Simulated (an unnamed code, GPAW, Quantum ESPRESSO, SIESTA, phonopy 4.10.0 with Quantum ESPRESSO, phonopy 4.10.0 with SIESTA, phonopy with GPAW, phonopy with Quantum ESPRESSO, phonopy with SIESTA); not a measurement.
# MgO (Periclase): modes at Γ in several programs, part 2 of 3

Wanted: relaxed cell and Γ modes of MgO (Periclase), from more than one program.

unnamed code; DFT PBE, scalar-relativistic, plane waves, PAW (first level; the others are named where they enter).

So far, highest optical zone-centre mode (no LO-TO term) (cm⁻¹): step 5 (reference phonons by linear response) 365.

The database entry behind the starting cell differs from later determinations by our own check (about 0.1 % long), so it need not match the best structure at ambient conditions.

### Step 6. Forces on displaced atoms, Quantum ESPRESSO PBE

At the zone centre all cells move alike, so single atoms of the unit cell are moved, by 0.02 Å along the few directions that symmetry leaves unlike. Plane waves with GBRV ultrasoft potentials: the basis doesn't move with the atoms and converges with the cutoff.

This step: DFT PBE, plane waves, GBRV ultrasoft pseudopotentials (Quantum ESPRESSO 7.5).

Input file forces.py:

```python
import os
import numpy as np
from ase.io import read, write
from ase.calculators.espresso import Espresso, EspressoProfile
from glob import glob

def calculator(label):
    return Espresso(profile=EspressoProfile(command='mpirun -n 2 pw.x -nk 2', pseudo_dir=os.path.abspath('pseudo')), directory=label,
                    pseudopotentials={'Mg': 'Mg.upf', 'O': 'O.upf'}, kpts=(8, 8, 8),
                    input_data=dict(ecutwfc=45.0, ecutrho=270.0, occupations='smearing', smearing='gaussian', degauss=0.002, conv_thr=1e-10,
                                    mixing_beta=0.7, electron_maxstep=200, tprnfor=True, tstress=False))

forces = []
for name in sorted(glob('POSCAR-*')):
    atoms = read(name, format='vasp')
    atoms.calc = calculator(name.replace('POSCAR', 'disp'))
    forces.append(atoms.get_forces())
    print(name, 'energy', round(atoms.get_potential_energy(), 6), 'eV  largest force', round(float(abs(forces[-1]).max()), 5), 'eV/A', flush=True)
np.save('forces.npy', np.array(forces))
```

Input file POSCAR:

```
Mg O 
 1.0000000000000000
    -2.1268783863500240    0.0000000000000000    2.1268783863500240
     0.0000000000000000    2.1268783863500240    2.1268783863500240
    -2.1268783863500240    2.1268783863500240   -0.0000000000000000
 Mg  O  
   1   1
Direct
  0.0000000000000000 -0.0000000000000000  0.0000000000000000
  0.4999999999999999  0.4999999999999999  0.4999999999999999
```

Input file displace.py:

```python
import phonopy
from phonopy.interface.calculator import read_crystal_structure, write_supercells_with_displacements

cell, info = read_crystal_structure('POSCAR', interface_mode='vasp')
ph = phonopy.Phonopy(cell, supercell_matrix=[1, 1, 1], primitive_matrix='P')
ph.generate_displacements(distance=0.02)
write_supercells_with_displacements('vasp', ph.supercell, ph.supercells_with_displacements)
ph.save('phonopy_disp.yaml')
print(len(ph.supercells_with_displacements), 'displaced supercells of', len(ph.supercell), 'atoms')
```

Run with:

```console
> python displace.py
> python forces.py
```

The log of the run:

```text
POSCAR-001 energy -2147.978275 eV  largest force 0.06748 eV/A
POSCAR-002 energy -2147.978274 eV  largest force 0.06751 eV/A
```

The largest force component is 0.068 eV/Å.

### Step 7. From forces to phonons, Quantum ESPRESSO PBE

Forces over shifts give the constants, symmetry fills in the rest, and the drift of the forces is removed so that the acoustic modes vanish at Γ.

Input file phonons.py:

```python
import numpy as np
import phonopy

ph = phonopy.load('phonopy_disp.yaml', produce_fc=False, is_nac=False)
f = np.load('forces.npy')
ph.forces = f - f.mean(axis=1, keepdims=True)
ph.produce_force_constants()
ph.symmetrize_force_constants()
ph.run_qpoints([[0, 0, 0]])
print('THz', np.round(ph.qpoints.frequencies[0], 3))
ph.set_irreps([0, 0, 0], degeneracy_tolerance=0.05)
ph.show_irreps()
```

Run with:

```console
> python phonons.py
```

The log of the run:

```text
THz [ 0.     0.     0.    10.995 10.995 10.995]

-------------------------------
  Irreducible representations
-------------------------------
q-point: [0. 0. 0.]
Point group: m-3m
Point group at q-point: m-3m

Original rotation matrices:

     1         2         3         4         5         6
 --------  --------  --------  --------  --------  --------
  1  0  0  -1  0  0   1  1  1  -1 -1 -1   0  1  0   0 -1  0
  0  1  0   0 -1  0   0  0 -1   0  0  1   1  0  0  -1  0  0
  0  0  1   0  0 -1  -1  0  0   1  0  0  -1 -1 -1   1  1  1

     7         8         9        10        11        12
 --------  --------  --------  --------  --------  --------
  0  0 -1   0  0  1   0  0  1   0  0 -1  -1  0  0   1  0  0
  1  1  1  -1 -1 -1  -1 -1 -1   1  1  1   0 -1  0   0  1  0
  0 -1  0   0  1  0   1  0  0  -1  0  0   1  1  1  -1 -1 -1

    13        14        15        16        17        18
 --------  --------  --------  --------  --------  --------
 -1 -1 -1   1  1  1   0 -1  0   0  1  0   0  0  1   0  0 -1
  0  0  1   0  0 -1  -1  0  0   1  0  0   0  1  0   0 -1  0
  0  1  0   0 -1  0   0  0 -1   0  0  1  -1 -1 -1   1  1  1

    19        20        21        22        23        24
 --------  --------  --------  --------  --------  --------
 -1  0  0   1  0  0  -1 -1 -1   1  1  1   0 -1  0   0  1  0
  0  0 -1   0  0  1   1  0  0  -1  0  0   1  1  1  -1 -1 -1
  0 -1  0   0  1  0   0  0  1   0  0 -1  -1  0  0   1  0  0

    25        26        27        28        29        30
 --------  --------  --------  --------  --------  --------
  1  0  0  -1  0  0   1  1  1  -1 -1 -1   0  1  0   0 -1  0
 -1 -1 -1   1  1  1   0 -1  0   0  1  0   0  0  1   0  0 -1
  0  1  0   0 -1  0   0  0 -1   0  0  1   1  0  0  -1  0  0

    31        32        33        34        35        36
 --------  --------  --------  --------  --------  --------
  0  0 -1   0  0  1  -1 -1 -1   1  1  1   0 -1  0   0  1  0
[...]
37        38        39        40        41        42
 --------  --------  --------  --------  --------  --------
[...]
43        44        45        46        47        48
 --------  --------  --------  --------  --------  --------
[...]
Transformation matrix:

-0.500  0.000 -0.500
 0.000  0.500  0.500
 0.500  0.500  0.000

Rotation matrices after transformation matrix:

     E         i        C4        S4       C4^2       sgh
 --------  --------  --------  --------  --------  --------
[...]
C4        S4       C4^2       sgh       C2        sgd
 --------  --------  --------  --------  --------  --------
[...]
C4^2       sgh       C2        sgd       C3        S6
 --------  --------  --------  --------  --------  --------
[...]
C2        sgd       C3        S6        C4        S4
 --------  --------  --------  --------  --------  --------
[...]
C3        S6        C2        sgd       C3        S6
 --------  --------  --------  --------  --------  --------
[...]
C4        S4        C3        S6        C4        S4
 --------  --------  --------  --------  --------  --------
[...]
0  1  0   0 -1  0   0  0  1   0  0 -1   0  0  1   0  0 -1
  1  0  0  -1  0  0   1  0  0  -1  0  0   0 -1  0   0  1  0

    C3        S6        C2        sgd       C3        S6
 --------  --------  --------  --------  --------  --------
  0 -1  0   0  1  0  -1  0  0   1  0  0   0 -1  0   0  1  0
  0  0  1   0  0 -1   0  0  1   0  0 -1   0  0 -1   0  0  1
 -1  0  0   1  0  0   0  1  0   0 -1  0   1  0  0  -1  0  0

    C2        sgd       C3        S6        C4        S4
 --------  --------  --------  --------  --------  --------
 -1  0  0   1  0  0   0  1  0   0 -1  0   1  0  0  -1  0  0
  0  0 -1   0  0  1   0  0 -1   0  0  1   0  0 -1   0  0  1
  0 -1  0   0  1  0  -1  0  0   1  0  0   0  1  0   0 -1  0

Character table:

  1 (  -0.000): T1u
    ( 3,   0.0) ( 3, 180.0) ( 1,   0.0) ( 1, 180.0) ( 1, 180.0) ( 1,   0.0)
    ( 1,   0.0) ( 1, 180.0) ( 1, 180.0) ( 1,   0.0) ( 1, 180.0) ( 1,   0.0)
    ( 1, 180.0) ( 1,   0.0) ( 1, 180.0) ( 1,   0.0) ( 0,   0.0) ( 0,   0.0)
    ( 1, 180.0) ( 1,   0.0) ( 0,   0.0) ( 0,   0.0) ( 1,   0.0) ( 1, 180.0)
    ( 0,   0.0) ( 0,   0.0) ( 1, 180.0) ( 1,   0.0) ( 0,   0.0) ( 0,   0.0)
    ( 1,   0.0) ( 1, 180.0) ( 0,   0.0) ( 0,   0.0) ( 1,   0.0) ( 1, 180.0)
    ( 0,   0.0) ( 0,   0.0) ( 1, 180.0) ( 1,   0.0) ( 0,   0.0) ( 0,   0.0)
    ( 1, 180.0) ( 1,   0.0) ( 0,   0.0) ( 0,   0.0) ( 1,   0.0) ( 1, 180.0)

  4 (  10.995): T1u
    ( 3,   0.0) ( 3, 180.0) ( 1,   0.0) ( 1, 180.0) ( 1, 180.0) ( 1,   0.0)
    ( 1,   0.0) ( 1, 180.0) ( 1, 180.0) ( 1,   0.0) ( 1, 180.0) ( 1,   0.0)
    ( 1, 180.0) ( 1,   0.0) ( 1, 180.0) ( 1,   0.0) ( 0,   0.0) ( 0,   0.0)
    ( 1, 180.0) ( 1,   0.0) ( 0,   0.0) ( 0,   0.0) ( 1,   0.0) ( 1, 180.0)
    ( 0,   0.0) ( 0,   0.0) ( 1, 180.0) ( 1,   0.0) ( 0,   0.0) ( 0,   0.0)
    ( 1,   0.0) ( 1, 180.0) ( 0,   0.0) ( 0,   0.0) ( 1,   0.0) ( 1, 180.0)
    ( 0,   0.0) ( 0,   0.0) ( 1, 180.0) ( 1,   0.0) ( 0,   0.0) ( 0,   0.0)
    ( 1, 180.0) ( 1,   0.0) ( 0,   0.0) ( 0,   0.0) ( 1,   0.0) ( 1, 180.0)
```

Worked out from the results:

- highest optical zone-centre mode (no LO-TO term): 366.8 cm⁻¹
- lowest optical zone-centre mode: 366.8 cm⁻¹

No LO-TO term; unit eigenvectors of the mass-weighted matrix. The modes at Γ (shares of kinetic energy by element, %):

```csv
mode,frequency (cm⁻¹),symmetry,Mg %,O %
1,0.0,T1u,60,40
2,0.0,T1u,60,40
3,0.0,T1u,60,40
4,366.8,T1u,40,60
5,366.8,T1u,40,60
6,366.8,T1u,40,60
```

The highest optical mode goes from 364.7 cm⁻¹ in the first level to 366.8 cm⁻¹ in the same cell.

### Step 8. Side by side: unnamed-code PBE and Quantum ESPRESSO PBE GBRV ultrasoft 45

Modes are matched by rank at each shared wavevector, so modes of unlike symmetry can be paired where their order differs.

Numbers from this step:

```yaml
root_mean_square_difference: 2.03 cm⁻¹
largest_difference: 2.03 cm⁻¹
```

Mode numbers are those of the first run; the acoustic modes at Γ are left out. Frequencies side by side, by row:

```csv
q (reciprocal lattice),mode,unnamed-code PBE (cm⁻¹),Quantum ESPRESSO PBE GBRV ultrasoft 45 (cm⁻¹)
0 0 0,4,364.7,366.8
0 0 0,5,364.7,366.8
0 0 0,6,364.7,366.8
```

The largest difference on the solved modes is 2.0 cm⁻¹, 0.56 % of the first level's highest frequency.

### Step 9. Forces on displaced atoms, SIESTA PBE TZP

Strictly confined atomic orbitals (TZP) keep the basis small; forces then carry an error of the basis and a ripple from the real-space grid.

This step: DFT PBE, numerical atomic orbitals (TZP), PseudoDojo norm-conserving pseudopotentials converted to PSML (SIESTA 5.4.2).

Input file forces.py:

```python
import os
import numpy as np
from ase.io import read, write
from ase.units import Rydberg
from ase.calculators.siesta import Siesta
from ase.calculators.siesta.parameters import Species
from glob import glob

def calculator(label):
    return Siesta(label='siesta', directory=label, command='mpirun -n 2 siesta < PREFIX.fdf > PREFIX.out', xc='PBE', basis_set='TZP',
                  energy_shift=0.002 * Rydberg, mesh_cutoff=800 * Rydberg, spin='non-polarized', pseudo_path=os.path.abspath('pseudo'), symlink_pseudos=True,
                  species=[Species(symbol=e, basis_set='TZP', pseudopotential=e + '.psml') for e in ['Mg', 'O']],
                  fdf_arguments={'kgrid.MonkhorstPack': ['8 0 0 0.0', '0 8 0 0.0', '0 0 8 0.0'], 'SCF.DM.Tolerance': 1e-6, 'MaxSCFIterations': 200, 'SCF.MustConverge': True,
                                 'ElectronicTemperature': '0.01 eV', 'SCF.Mixer.Weight': 0.2, 'SCF.Mixer.History': 8, 'Diag.ParallelOverK': True,
                                 'Grid.CellSampling': ['0.5 0.5 0.0', '0.5 0.0 0.5', '0.0 0.5 0.5']})

forces = []
for name in sorted(glob('POSCAR-*')):
    atoms = read(name, format='vasp')
    atoms.calc = calculator(name.replace('POSCAR', 'disp'))
    forces.append(atoms.get_forces())
    print(name, 'energy', round(atoms.get_potential_energy(), 6), 'eV  largest force', round(float(abs(forces[-1]).max()), 5), 'eV/A', flush=True)
np.save('forces.npy', np.array(forces))
```

POSCAR is that of step 6.

displace.py is that of step 6.

Run with:

```console
> python displace.py
> python forces.py
```

The log of the run:

```text
POSCAR-001 energy -2068.898377 eV  largest force 0.08583 eV/A
POSCAR-002 energy -2068.898417 eV  largest force 0.08405 eV/A
```

Numbers from this step:

```
net force left over, by displaced cell : 0.00177, 1.80e-4 eV/Å
```

The largest force component is 0.086 eV/Å.

### Step 10. From forces to phonons, SIESTA PBE TZP

phonons.py is that of step 7.

Run with:

```console
> python phonons.py
```

The log of the run:

```text
THz [-0.     0.     0.    12.299 12.299 12.299]

-------------------------------
  Irreducible representations
-------------------------------
q-point: [0. 0. 0.]
Point group: m-3m
Point group at q-point: m-3m

Original rotation matrices:

     1         2         3         4         5         6
 --------  --------  --------  --------  --------  --------
  1  0  0  -1  0  0   1  1  1  -1 -1 -1   0  1  0   0 -1  0
  0  1  0   0 -1  0   0  0 -1   0  0  1   1  0  0  -1  0  0
  0  0  1   0  0 -1  -1  0  0   1  0  0  -1 -1 -1   1  1  1

     7         8         9        10        11        12
 --------  --------  --------  --------  --------  --------
  0  0 -1   0  0  1   0  0  1   0  0 -1  -1  0  0   1  0  0
  1  1  1  -1 -1 -1  -1 -1 -1   1  1  1   0 -1  0   0  1  0
  0 -1  0   0  1  0   1  0  0  -1  0  0   1  1  1  -1 -1 -1

    13        14        15        16        17        18
 --------  --------  --------  --------  --------  --------
 -1 -1 -1   1  1  1   0 -1  0   0  1  0   0  0  1   0  0 -1
  0  0  1   0  0 -1  -1  0  0   1  0  0   0  1  0   0 -1  0
  0  1  0   0 -1  0   0  0 -1   0  0  1  -1 -1 -1   1  1  1

    19        20        21        22        23        24
 --------  --------  --------  --------  --------  --------
 -1  0  0   1  0  0  -1 -1 -1   1  1  1   0 -1  0   0  1  0
  0  0 -1   0  0  1   1  0  0  -1  0  0   1  1  1  -1 -1 -1
  0 -1  0   0  1  0   0  0  1   0  0 -1  -1  0  0   1  0  0

    25        26        27        28        29        30
 --------  --------  --------  --------  --------  --------
  1  0  0  -1  0  0   1  1  1  -1 -1 -1   0  1  0   0 -1  0
 -1 -1 -1   1  1  1   0 -1  0   0  1  0   0  0  1   0  0 -1
  0  1  0   0 -1  0   0  0 -1   0  0  1   1  0  0  -1  0  0

    31        32        33        34        35        36
 --------  --------  --------  --------  --------  --------
  0  0 -1   0  0  1  -1 -1 -1   1  1  1   0 -1  0   0  1  0
[...]
37        38        39        40        41        42
 --------  --------  --------  --------  --------  --------
[...]
43        44        45        46        47        48
 --------  --------  --------  --------  --------  --------
[...]
Transformation matrix:

-0.500  0.000 -0.500
 0.000  0.500  0.500
 0.500  0.500  0.000

Rotation matrices after transformation matrix:

     E         i        C4        S4       C4^2       sgh
 --------  --------  --------  --------  --------  --------
[...]
C4        S4       C4^2       sgh       C2        sgd
 --------  --------  --------  --------  --------  --------
[...]
C4^2       sgh       C2        sgd       C3        S6
 --------  --------  --------  --------  --------  --------
[...]
C2        sgd       C3        S6        C4        S4
 --------  --------  --------  --------  --------  --------
[...]
C3        S6        C2        sgd       C3        S6
 --------  --------  --------  --------  --------  --------
[...]
C4        S4        C3        S6        C4        S4
 --------  --------  --------  --------  --------  --------
[...]
0  1  0   0 -1  0   0  0  1   0  0 -1   0  0  1   0  0 -1
  1  0  0  -1  0  0   1  0  0  -1  0  0   0 -1  0   0  1  0

    C3        S6        C2        sgd       C3        S6
 --------  --------  --------  --------  --------  --------
  0 -1  0   0  1  0  -1  0  0   1  0  0   0 -1  0   0  1  0
  0  0  1   0  0 -1   0  0  1   0  0 -1   0  0 -1   0  0  1
 -1  0  0   1  0  0   0  1  0   0 -1  0   1  0  0  -1  0  0

    C2        sgd       C3        S6        C4        S4
 --------  --------  --------  --------  --------  --------
 -1  0  0   1  0  0   0  1  0   0 -1  0   1  0  0  -1  0  0
  0  0 -1   0  0  1   0  0 -1   0  0  1   0  0 -1   0  0  1
  0 -1  0   0  1  0  -1  0  0   1  0  0   0  1  0   0 -1  0

Character table:

  1 (  -0.000): T1u
    ( 3,   0.0) ( 3, 180.0) ( 1,   0.0) ( 1, 180.0) ( 1, 180.0) ( 1,   0.0)
    ( 1,   0.0) ( 1, 180.0) ( 1, 180.0) ( 1,   0.0) ( 1, 180.0) ( 1,   0.0)
    ( 1, 180.0) ( 1,   0.0) ( 1, 180.0) ( 1,   0.0) ( 0,   0.0) ( 0,   0.0)
    ( 1, 180.0) ( 1,   0.0) ( 0,   0.0) ( 0,   0.0) ( 1,   0.0) ( 1, 180.0)
    ( 0,   0.0) ( 0,   0.0) ( 1, 180.0) ( 1,   0.0) ( 0,   0.0) ( 0,   0.0)
    ( 1,   0.0) ( 1, 180.0) ( 0,   0.0) ( 0,   0.0) ( 1,   0.0) ( 1, 180.0)
    ( 0,   0.0) ( 0,   0.0) ( 1, 180.0) ( 1,   0.0) ( 0,   0.0) ( 0,   0.0)
    ( 1, 180.0) ( 1,   0.0) ( 0,   0.0) ( 0,   0.0) ( 1,   0.0) ( 1, 180.0)

  4 (  12.299): T1u
    ( 3,   0.0) ( 3, 180.0) ( 1,   0.0) ( 1, 180.0) ( 1, 180.0) ( 1,   0.0)
    ( 1,   0.0) ( 1, 180.0) ( 1, 180.0) ( 1,   0.0) ( 1, 180.0) ( 1,   0.0)
    ( 1, 180.0) ( 1,   0.0) ( 1, 180.0) ( 1,   0.0) ( 0,   0.0) ( 0,   0.0)
    ( 1, 180.0) ( 1,   0.0) ( 0,   0.0) ( 0,   0.0) ( 1,   0.0) ( 1, 180.0)
    ( 0,   0.0) ( 0,   0.0) ( 1, 180.0) ( 1,   0.0) ( 0,   0.0) ( 0,   0.0)
    ( 1,   0.0) ( 1, 180.0) ( 0,   0.0) ( 0,   0.0) ( 1,   0.0) ( 1, 180.0)
    ( 0,   0.0) ( 0,   0.0) ( 1, 180.0) ( 1,   0.0) ( 0,   0.0) ( 0,   0.0)
    ( 1, 180.0) ( 1,   0.0) ( 0,   0.0) ( 0,   0.0) ( 1,   0.0) ( 1, 180.0)
```

Worked out from the results:

```yaml
highest_optical_zone_centre_mode_no_lo_to_term: 410.2 cm⁻¹
lowest_optical_zone_centre_mode: 410.2 cm⁻¹
```

No LO-TO term; unit eigenvectors of the mass-weighted matrix. The modes at Γ (shares of kinetic energy by element, %):

```csv
mode,frequency (cm⁻¹),symmetry,Mg %,O %
1,0.0,T1u,60,40
2,0.0,T1u,60,40
3,0.0,T1u,60,40
4,410.3,T1u,40,60
5,410.3,T1u,40,60
6,410.3,T1u,40,60
```

The highest optical mode goes from 365 cm⁻¹ in the first level to 410 cm⁻¹ in the same cell.

### Step 11. Side by side: unnamed-code PBE and SIESTA PBE TZP

Worked out from the results:

```
root-mean-square difference : 45.6 cm⁻¹
largest difference          : 45.6 cm⁻¹
```

Optical modes, paired by symmetry label. Frequencies side by side, by row:

```csv
q (reciprocal lattice),mode,unnamed-code PBE (cm⁻¹),SIESTA PBE TZP (cm⁻¹)
0 0 0,4,364.7,410.3
0 0 0,5,364.7,410.3
0 0 0,6,364.7,410.3
```

The largest difference on the solved modes is 45.6 cm⁻¹, 13 % of the first level's highest frequency, on a mode that goes from 365 to 410 cm⁻¹. With one functional a miss of this size is no scatter between programs: it points to the atomic-orbital basis or the pseudopotentials of the second run.

### Step 12. Displaced cells, GPAW PBE szp(dzp)

Atomic orbitals (szp(dzp)) on a grid make a smaller and less complete basis than plane waves.

This step: DFT PBE, scalar-relativistic, numerical atomic orbitals (szp(dzp)), GPAW PAW setups (GPAW 26.7.0).

Input file forces.py:

```python
import os
import numpy as np
from ase.io import read, write
from gpaw import GPAW, FermiDirac
from glob import glob
from ase.parallel import parprint, world

def calculator(label):
    return GPAW(mode='lcao', basis='szp(dzp)', h=0.14, xc='PBE', kpts={'size': (8, 8, 8), 'gamma': True},
                occupations=FermiDirac(0.01), convergence={'density': 1e-7}, maxiter=200, txt=label + '.txt')

forces = []
for name in sorted(glob('POSCAR-*')):
    atoms = read(name, format='vasp')
    atoms.calc = calculator(name.replace('POSCAR', 'disp'))
    forces.append(atoms.get_forces())
    parprint(name, 'energy', round(atoms.get_potential_energy(), 6), 'eV  largest force', round(float(abs(forces[-1]).max()), 5), 'eV/A', flush=True)
if world.rank == 0:
    np.save('forces.npy', np.array(forces))
```

POSCAR is that of step 9.

displace.py is that of step 9.

Run with:

```console
> python displace.py
> mpirun -n 2 gpaw python forces.py
```

The log of the run:

```text
POSCAR-001 energy -10.830682 eV  largest force 0.08549 eV/A
POSCAR-002 energy -10.830368 eV  largest force 0.08548 eV/A
```

Worked out from the results:

| Property | Result |
| --- | --- |
| net force left over, by displaced cell | 0.00286, 0.01521 eV/Å |

The largest force component is 0.085 eV/Å. The forces don't sum to zero: up to 0.015 eV/Å is left over, a ripple of the grid that the frequencies inherit.

(Part 2 of 3 ends here.)

[Host names and launcher messages were left out of these logs when they were recorded.]

[Logs are printed without paths, hosts, clocks, repeated set-up lines and the standing remarks that a program may print on its own settings, such as how far it seeks lower states.]

[Hosts, paths, dates, database ids (printed as entryN), source tags and the programs' standing remarks are cut or masked in the printed files.]
